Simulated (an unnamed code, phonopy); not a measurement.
# Quasi-harmonic thermodynamics of CdO (Monteponite, Fm-3m), part 2 of 2

How much does CdO (Monteponite) expand with temperature?

Measurements to reproduce:
- heat capacity C_P per formula unit 43.7 J/mol/K near room temperature (given in “High-Throughput Prediction of Finite-Temperature Properties using the Quasi-Harmonic Approximation”, 2016, arXiv:1603.06924)

unnamed code; DFT PBEsol, scalar-relativistic, plane waves, PAW.

So far, principal linear expansion coefficients at 298 K (× 1e-6/K): step 5 (phonons on strained cells, cutoff 487.2 eV, k-mesh 16×16×16) 15.3.

### 7. Phonons on strained cells, k-mesh 12×12×12, q-mesh 4×4×4

This step: DFT PBEsol, scalar-relativistic, plane waves, PAW (unnamed code).

File input.yaml:

```yaml
crystal:
  lattice:
    - [0.0, 2.3450557353, 2.3450557353]
    - [2.3450557353, 0.0, 2.3450557353]
    - [2.3450557353, 2.3450557353, 0.0]
  atoms:
    - { symbol: Cd, position: [0.0, 0.0, 0.0] }
    - { symbol: O, position: [0.5, 0.5, 0.5] }
kpoints:
  mp_grid: { grid: [12, 12, 12] }
hamiltonian:
  xc: pbesol
scf:
  occupations: { method: methfessel_paxton, width: 0.2 }
  lower_state_search: "off"
output:
  eigenvalues: true
phonons:
  method: dfpt
  qmesh: [4, 4, 4]
  temperatures: { t_max: 1200.0, t_step: 50 }
  thermal_expansion: {}
```

On the command line:

```sh
$ dft run input.yaml --threads 8 --pin off --max-ram 16384MiB --backend cpu --events-out ev --progress --plain --runs-dir out
```

It took 14 min on 8 threads of Arm Neoverse V1, shared host; peak memory 2.2 GiB; 1.8 h of CPU time.

This step gave:

```yaml
pressure: -0.01325 GPa
volume_expansion_coefficient_at_298_k: 44.44 1e-6/K
c_p_at_298_k: 23.14 J/mol-atom/K
entropy_at_298_k: 29.57 J/mol-atom/K
isothermal_bulk_modulus_at_298_k: 131.1 GPa
grueneisen_parameter_at_298_k: 2.040
principal_linear_expansion_coefficients_at_298_k: 14.81, 14.81, 14.81 1e-6/K
```

Strained cells of the study; zero-point energy where phonons were solved; the pressures are stresses at a fixed cutoff and can carry an offset from the finite basis. Expansion cells, by row:

```csv
cell,|a| (Å),|b| (Å),|c| (Å),V (Å³/atom),E - E_lowest (meV/atom),"pressure, compression positive (GPa)",gap (eV),zero-point energy (meV/atom)
1,3.316,3.316,3.316,12.9,0,-0.047,-,-
2,3.343,3.343,3.343,13.21,3.297,-3.325,-,-
3,3.29,3.29,3.29,12.59,3.397,3.629,-,-
4,3.317,3.317,3.317,12.9,0.001,-0.073,-,40.55
5,3.333,3.333,3.333,13.09,1.342,-2.168,-,39.29
6,3.353,3.353,3.353,13.33,6.115,-4.441,-,37.81
7,3.371,3.371,3.371,13.54,13.47,-6.374,-,36.43
8,3.389,3.389,3.389,13.77,23.53,-8.152,-,35.03
9,3.408,3.408,3.408,13.99,36.15,-9.784,-,33.62
10,3.284,3.284,3.284,12.52,5.292,4.592,-,-
11,3.3,3.3,3.3,12.71,1.283,2.177,-,-
12,3.435,3.435,3.435,14.33,59.09,-11.93,-,-
```

Quasi-harmonic; a, b, c are the run's own cell vectors. Expansion, by row:

```csv
T (K),a (Å),b (Å),c (Å),alpha (deg),beta (deg),gamma (deg),cell volume (Å³/cell),alpha_a (1e-6/K),alpha_b (1e-6/K),alpha_c (1e-6/K),alpha_V (1e-6/K),C_P (J/mol-atom/K),C_V (J/mol-atom/K),S (J/mol-atom/K),B_T (GPa),B_S (GPa),Grueneisen,extrapolation,fit error (1e-6/K)
0,3.324,3.324,3.324,60,60,60,25.98,0,0,0,0,0,0,0,141.2,141.2,-,0,0
50,3.325,3.325,3.325,60,60,60,25.98,2.75,2.75,2.75,8.25,5.808,5.804,2.636,140.9,141,1.568,0,0
100,3.325,3.325,3.325,60,60,60,26,7.32,7.32,7.32,21.95,13.12,13.07,9.083,139.7,140.2,1.837,0,0.01
150,3.327,3.327,3.327,60,60,60,26.04,10.52,10.52,10.52,31.57,17.69,17.53,15.35,137.8,139.1,1.946,0,0.02
200,3.329,3.329,3.329,60,60,60,26.08,12.52,12.52,12.52,37.57,20.4,20.1,20.84,135.7,137.7,1.991,0,0.03
250,3.331,3.331,3.331,60,60,60,26.14,13.86,13.86,13.86,41.57,22.07,21.62,25.59,133.4,136.2,2.019,0,0.03
298.1,3.333,3.333,3.333,60,60,60,26.19,14.81,14.81,14.81,44.44,23.14,22.53,29.57,131.1,134.7,2.04,0,0.03
300,3.333,3.333,3.333,60,60,60,26.19,14.84,14.84,14.84,44.53,23.17,22.55,29.71,131,134.6,2.041,0,0.03
350,3.336,3.336,3.336,60,60,60,26.25,15.65,15.65,15.65,46.95,23.95,23.16,33.35,128.6,132.9,2.06,0,0.03
400,3.339,3.339,3.339,60,60,60,26.32,16.37,16.37,16.37,49.1,24.54,23.58,36.59,126,131.2,2.079,0,0.02
450,3.342,3.342,3.342,60,60,60,26.38,17.04,17.04,17.04,51.13,25.03,23.88,39.51,123.4,129.3,2.098,0,0.02
500,3.344,3.344,3.344,60,60,60,26.45,17.72,17.72,17.72,53.15,25.45,24.1,42.16,120.6,127.4,2.118,0,0.03
550,3.347,3.347,3.347,60,60,60,26.52,18.41,18.41,18.41,55.23,25.84,24.26,44.61,117.7,125.3,2.139,0,0.05
600,3.351,3.351,3.351,60,60,60,26.6,19.14,19.14,19.14,57.43,26.21,24.39,46.87,114.6,123.2,2.161,0,0.07
650,3.354,3.354,3.354,60,60,60,26.68,19.94,19.94,19.94,59.81,26.58,24.5,48.99,111.4,120.9,2.185,0,0.09
700,3.357,3.357,3.357,60,60,60,26.76,20.81,20.81,20.81,62.44,26.95,24.58,50.97,108,118.4,2.21,0,0.1
750,3.361,3.361,3.361,60,60,60,26.84,21.8,21.8,21.8,65.39,27.36,24.65,52.84,104.4,115.8,2.238,0,0.09
800,3.365,3.365,3.365,60,60,60,26.93,22.93,22.93,22.93,68.78,27.79,24.71,54.62,100.5,113,2.268,0,0.08
850,3.369,3.369,3.369,60,60,60,27.03,24.24,24.24,24.24,72.72,28.28,24.76,56.32,96.26,110,2.301,0,0.04
900,3.373,3.373,3.373,60,60,60,27.13,25.81,25.81,25.81,77.43,28.85,24.81,57.95,91.69,106.6,2.338,0,0.13
950,3.377,3.377,3.377,60,60,60,27.24,27.72,27.72,27.72,83.16,29.52,24.85,59.53,86.67,103,2.379,0,0.31
1000,3.382,3.382,3.382,60,60,60,27.36,30.13,30.13,30.13,90.39,30.34,24.88,61.06,81.1,98.89,2.427,0,0.56
1050,3.388,3.388,3.388,60,60,60,27.49,33.29,33.29,33.29,99.86,31.4,24.92,62.57,74.84,94.32,2.482,0,0.74
1100,3.394,3.394,3.394,60,60,60,27.63,37.66,37.66,37.66,113,32.85,24.95,64.06,67.64,89.08,2.549,0,0.35
1150,3.4,3.4,3.4,60,60,60,27.8,44.28,44.28,44.28,132.8,35.02,24.98,65.57,59.13,82.91,2.632,0,3.84
1200,3.409,3.409,3.409,60,60,60,28.01,55.89,55.89,55.89,167.7,38.82,25.01,67.13,48.53,75.32,2.744,0.01,29.99
```

The expansion coefficient by temperature; values in 1e-6/K:

```csv
temperature (K),volume,principal 1
0,0,0
50,8.25,2.75
100,21.9,7.32
150,31.6,10.5
200,37.6,12.5
250,41.6,13.9
298,44.4,14.8
300,44.5,14.8
350,47.0,15.7
400,49.1,16.4
450,51.1,17.0
500,53.1,17.7
550,55.2,18.4
600,57.4,19.1
650,59.8,19.9
700,62.4,20.8
750,65.4,21.8
800,68.8,22.9
850,72.7,24.2
900,77.4,25.8
950,83.2,27.7
1000,90.4,30.1
1050,99.9,33.3
1100,113,37.7
1150,133,44.3
1200,168,55.9
```

Changing the q-mesh (2×2×2 → 4×4×4) and the k-mesh (16×16×16 → 12×12×12) takes the volume expansion at 298 K from 45.8 to 44.4 × 10⁻⁶/K and B_T from 131 to 131 GPa.

### 8. Quasi-harmonic fit by phonopy

This step: DFT PBEsol, scalar-relativistic, plane waves, PAW (phonopy 4.10.0).

Numbers from this step:

- volume expansion coefficient at 300 K: 44.22 1e-6/K
- isothermal bulk modulus at 300 K: 131.5 GPa
- C_P at 300 K: 23.22 J/mol-atom/K
- Grüneisen parameter at 300 K: 2.035

Table of energy (each curve on its own zero) by volume; values in meV/atom:

```csv
volume (Å³/atom),static,F at 0 K,F at 300 K,F at 1200 K
12.899,0,3.48,7.57,27.6
13.093,1.34,3.55,6.3,19.6
13.325,6.11,6.81,7.88,12.7
13.544,13.5,12.8,12.1,8.61
13.766,23.5,21.4,18.9,6.37
13.992,36.1,32.6,27.9,5.67
```

Phonopy-qha, vinet fit of F(V) at each temperature. Qha vinet, by row:

```csv
T (K),fitted volume (Å³/atom),alpha_V (1e-6/K),B_T (GPa),C_P (J/mol-atom/K),Grueneisen
100,13,21.25,139.9,12.93,1.783
150,13.02,30.92,138.2,17.67,1.912
200,13.04,37.12,136.1,20.44,1.976
250,13.07,41.21,133.9,22.12,2.011
300,13.1,44.22,131.5,23.22,2.035
350,13.13,46.67,128.9,23.99,2.056
400,13.16,48.86,126.2,24.58,2.076
450,13.19,50.96,123.4,25.06,2.096
500,13.22,53.07,120.5,25.48,2.117
550,13.26,55.27,117.3,25.86,2.139
600,13.3,57.62,114,26.23,2.163
650,13.34,60.18,110.6,26.61,2.189
700,13.38,63.02,107,26.99,2.218
750,13.42,66.19,103.2,27.4,2.249
800,13.47,69.79,99.24,27.85,2.282
850,13.52,73.91,95.06,28.36,2.32
900,13.57,78.67,90.68,28.93,2.361
950,13.62,84.25,86.07,29.61,2.406
1000,13.68,90.86,81.22,30.4,2.457
1050,13.75,98.82,76.11,31.36,2.514
1100,13.82,108.6,70.74,32.55,2.578
```

Table of volume expansion coefficient by temperature; values in 1e-6/K:

```csv
temperature (K),"phonopy-qha, Vinet",unnamed code's own study
100,21.2,21.9
150,30.9,31.6
200,37.1,37.6
250,41.2,41.6
300,44.2,44.5
350,46.7,47.0
400,48.9,49.1
450,51.0,51.1
500,53.1,53.1
550,55.3,55.2
600,57.6,57.4
650,60.2,59.8
700,63.0,62.4
750,66.2,65.4
800,69.8,68.8
850,73.9,72.7
900,78.7,77.4
950,84.2,83.2
1000,90.9,90.4
1050,98.8,99.9
1100,109,113
```

The fit gives a volume expansion of 44.2 × 10⁻⁶/K at 300 K, against 44.4 at 298 K from the study itself, whose static fit uses more cells.

### 9. Relaxing at another setting

The functional, the potentials or the cutoff change, so the crystal is relaxed again at the new setting.

This step: DFT PBEsol, scalar-relativistic, plane waves, PAW (unnamed code).

input.yaml, the sections that differ from step 7:

```yaml
kpoints:
  mp_grid: { grid: [16, 16, 16] }
output:
  forces: true
  stress: true
  eigenvalues: true
basis:
  ecutwfc: 320.0
relax:
  adjacent_minimum: "off"
  f_tol: 0.001
  max_steps: 60
  cell: { stress_tol: 0.01 }
# crystal, hamiltonian, scf: as in step 7
# phonons: removed
```

Wall time 1.7 s (8 threads); peak memory 0.29 GiB.

Little changed from the start: no atom moved by 0.005 Å and no cell edge by 0.1 %.

This step gave:

| Quantity | Value |
| --- | --- |
| pressure | 0.008111 GPa |

The residual pressure is 0.0081 GPa, small enough for phonons.

### 10. The quasi-harmonic study, cutoff 320 eV, q-mesh 4×4×4

Thermal expansion follows from how the free energy of the vibrations (and of the electrons in a metal) changes with strain, so the program makes strained cells, their phonons and a fit in one run.

input.yaml, the sections that differ from step 9:

```yaml
crystal:
  lattice:
    - [0.0, 2.3451178312, 2.3451178312]
    - [2.3451178312, 0.0, 2.3451178312]
    - [2.3451178312, 2.3451178312, 0.0]
  atoms:
    - { symbol: Cd, position: [0.0, 0.0, 0.0] }
    - { symbol: O, position: [0.5, 0.5, 0.5] }
output:
  eigenvalues: true
phonons:
  method: dfpt
  qmesh: [4, 4, 4]
  temperatures: { t_max: 1200.0, t_step: 50 }
  thermal_expansion: {}
# kpoints, hamiltonian, scf, basis: as in step 9
# relax: removed
```

It took 19 min on 8 threads; peak memory 3.1 GiB.

Strained cells of the study; zero-point energy where phonons were solved; the pressures are stresses at a fixed cutoff and can carry an offset from the finite basis. Expansion cells, by row:

```csv
cell,|a| (Å),|b| (Å),|c| (Å),V (Å³/atom),E - E_lowest (meV/atom),"pressure, compression positive (GPa)",gap (eV),zero-point energy (meV/atom)
1,3.317,3.317,3.317,12.9,0,-13.37,-,-
2,3.343,3.343,3.343,13.21,3.571,-16.32,-,-
3,3.29,3.29,3.29,12.59,3.819,-10.1,-,-
4,3.317,3.317,3.317,12.9,0.19,-13.45,-,40.38
5,3.334,3.334,3.334,13.1,1.481,-15.31,-,39.12
6,3.352,3.352,3.352,13.32,6.472,-17.3,-,37.71
7,3.37,3.37,3.37,13.54,12.83,-18.91,-,36.38
8,3.388,3.388,3.388,13.75,23.19,-20.49,-,35.06
9,3.406,3.406,3.406,13.98,34.62,-21.83,-,33.73
10,3.284,3.284,3.284,12.52,5.198,-9.226,-,-
11,3.3,3.3,3.3,12.71,1.369,-11.42,-,-
12,3.434,3.434,3.434,14.31,57.91,-23.74,-,-
```

Changing the k-mesh (12×12×12 → 16×16×16) and the cutoff (487.2 → 320 eV) takes the volume expansion at 298 K from 44.4 to 43.3 × 10⁻⁶/K and B_T from 131 to 131 GPa.

### 11. Free-energy fit

This step: DFT PBEsol, scalar-relativistic, plane waves, PAW (phonopy 4.10.0).

The fit gives a volume expansion of 41.6 × 10⁻⁶/K at 300 K, against 43.3 at 298 K from the study itself, whose static fit uses more cells.

### 12. Phonons on strained cells, cutoff 487.2 eV, k-mesh 16×16×16 (run 2)

This step: DFT PBEsol, scalar-relativistic, plane waves, PAW (unnamed code).

input.yaml, the sections that differ from step 10:

```yaml
crystal:
  lattice:
    - [0.0, 2.3450557353, 2.3450557353]
    - [2.3450557353, 0.0, 2.3450557353]
    - [2.3450557353, 2.3450557353, 0.0]
  atoms:
    - { symbol: Cd, position: [0.0, 0.0, 0.0] }
    - { symbol: O, position: [0.5, 0.5, 0.5] }
phonons:
  method: fd
  qmesh: [4, 4, 4]
  temperatures: { t_max: 1200.0, t_step: 50 }
  thermal_expansion: {}
# kpoints, hamiltonian, scf, output: as in step 10
# basis: removed
```

Elapsed: 33 min, on 8 threads; peak memory 3.8 GiB.

The run was cut off at its time limit.

The program's message: “cancelled by the caller after 1 completed SCF iterations”

### 13. Summary of results

| Property | Result |
| --- | --- |
| settings of these figures | PBEsol, 487.2 eV, k 12×12×12, q 4×4×4 |
| volume expansion coefficient at 298 K | 44.44 1e-6/K |
| C_P at 298 K | 23.14 J/mol-atom/K |
| entropy at 298 K | 29.57 J/mol-atom/K |
| isothermal bulk modulus at 298 K | 131.1 GPa |
| Grüneisen parameter at 298 K | 2.040 |
| volume at 298 K | 13.10 Å³/atom |
| principal linear expansion coefficients at 298 K | 14.81, 14.81, 14.81 1e-6/K |

In words: Near room temperature CdO (Monteponite) expands by 44.4 × 10⁻⁶/K in volume by PBEsol, with C_P = 23.1 J/(mol K) per mole of atoms and B_T = 131 GPa. At some temperatures (first at 1200 K) the program's own estimate of the fit error is large against the linear coefficients, so those rows are unreliable. Between 298.15 and 1200 K the bulk modulus falls by 63 % and the Grüneisen parameter grows; in this range the quasi-harmonic approximation, which lacks anharmonicity at fixed volume, tends to overshoot. C_P at room temperature is 93 % of the classical 3R an atom; C_V is 90 %, and the rest is expansion work. In this metal the study includes the electrons' free energy, which adds a term that grows with temperature, so the heat capacities need not level off at 3R. A measured heat capacity per formula unit near room temperature is 43.7 J/mol/K (arXiv:1603.06924); the calculated 46.3 J/mol/K differs by +6 %. Changing the q-mesh, k-mesh and cutoff moves the volume expansion at 298 K between 43.3 and 45.8 × 10⁻⁶/K, while the CPU time spans a factor of 2.9. The PAW files were made for PBE and are used here under another functional, for which the program regenerates the frozen cores. This functional closes the gap of a crystal that is a semiconductor, so the runs use smearing; on a Γ-centred mesh partly filled states at the band edge can then soften the optical modes and make the results hang on the k-mesh, which was not tested here.

[Logs are printed without paths, hosts, clocks, repeated set-up lines and the standing remarks that a program may print on its own settings, such as how far it seeks lower states.]

[Hosts, paths, dates, database ids (printed as entryN), source tags and the programs' standing remarks are cut or masked in the printed files.]

[A step with changed settings may run another functional than the one named; its input shows which.]

[Pressures of single members of a volume series are the stress at the run's cutoff; with an incomplete basis they can lie off −dE/dV of the same runs, and they are not shown converged.]
